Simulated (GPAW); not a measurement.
The N K edge of atom 4 in Sr2NCl (R-3m), with 6 Sr at 2.61 Å (octahedral, site symmetry -3m), was computed in 2 ways: full core hole (charged cell) and no core hole. Program and functional: GPAW, LDA, Gaussian full width 0.9 eV up to 4 eV, rising linearly to 3.5 eV at 25 eV; cells of 4 and 12 atoms (the run without a hole in the smaller).

Each run is counted from its own lowest empty level or Fermi level and scaled to a mean of 1 over its first 20 eV.

```
E (eV)  run 1  run 2
  -2.0   0.00   0.00
  -1.4   0.00   0.00
  -0.8   0.00   0.00
  -0.2   0.02   0.01
   0.4   0.14   0.10
   1.0   0.52   0.32
   1.6   1.05   0.54
   2.2   2.14   1.10
   2.8   2.74   2.01
   3.4   1.48   2.11
   4.0   1.18   1.27
   4.6   1.39   1.26
   5.2   1.66   1.56
   5.8   1.69   1.59
   6.4   1.59   1.78
   7.0   1.19   1.82
   7.6   0.71   1.30
   8.2   0.62   0.82
   8.8   0.80   0.78
   9.4   0.98   0.95
  10.0   1.08   1.05
  10.6   1.09   1.10
  11.2   1.01   1.13
  11.8   0.90   1.10
  12.4   0.81   1.02
  13.0   0.75   0.91
  13.6   0.70   0.81
  14.2   0.65   0.73
  14.8   0.60   0.66
  15.4   0.60   0.62
  16.0   0.64   0.62
  16.6   0.70   0.64
  17.2   0.73   0.67
  17.8   0.74   0.68
  18.4   0.73   0.69
  19.0   0.73   0.68
  19.6   0.76   0.69
  20.2   0.82   0.72
  20.8   0.88   0.78
  21.4   0.91   0.84
  22.0   0.90   0.87
  22.6   0.85   0.86
  23.2   0.78   0.82
  23.8   0.72   0.76
  24.4   0.66   0.70
  25.0   0.63   0.65
  25.6   0.61   0.62
  26.2   0.60   0.60
  26.8   0.61   0.59
  27.4   0.63   0.59
  28.0   0.65   0.59
  28.6   0.65   0.60
  29.2   0.65   0.61
```

Q: Which run is which?

Run 1: full core hole (charged cell) (area from −2 to 6 eV 8.2, main maxima 2.7 eV (2.79), 5.6 eV (1.69), 10.3 eV (1.10) and 21.5 eV (0.91)). Run 2: no core hole (area from −2 to 6 eV 7.0, main maxima 3.1 eV (2.30), 6.8 eV (1.87), 11.2 eV (1.13) and 22.2 eV (0.87)). With each curve scaled to its own mean, the area from −2 to 6 eV with the hole is 8.2 against 7.0, and the centre of weight from −1 to 20 eV moves by -0.4 eV: the hole pulls the absorber's empty states down.

Run times and hardware (GPAW, LDA, Sr2NCl, cutoff 500 eV), all on 2 MPI ranks of Arm Neoverse V2, shared host:

| run | atoms | k-mesh | spectrum's k-mesh | empty bands | core hole | wall time |
| --- | --- | --- | --- | --- | --- | --- |
| SCF | 4 | 7×7×7 | – | – | – | 1.8 min |
| core-level spectrum | 4 | 7×7×7 | 6×6×6 | 57 | – | 4.7 min |
| core-level spectrum | 12 | 3×3×2 | 3×3×3 | 165 | FCH | 5.5 min |

[Banner, clock and machine lines of the logs are left out without a mark of their own.]

[Logs are printed without paths, hosts, clocks, repeated set-up lines and the standing remarks that a program may print on its own settings, such as how far it seeks lower states.]

[Hosts, paths, dates, database ids (printed as entryN), source tags and the programs' standing remarks are cut or masked in the printed files.]

[Lists of maxima count a maximum above −3 eV only where it reaches 4 % of the highest in the window and stands out from its surroundings by 2 % of it (1.5 % where it reaches 55 %); shoulders and weaker maxima are passed over, and of the rest the first, up to two pre-edge ones and the few strongest are named.]
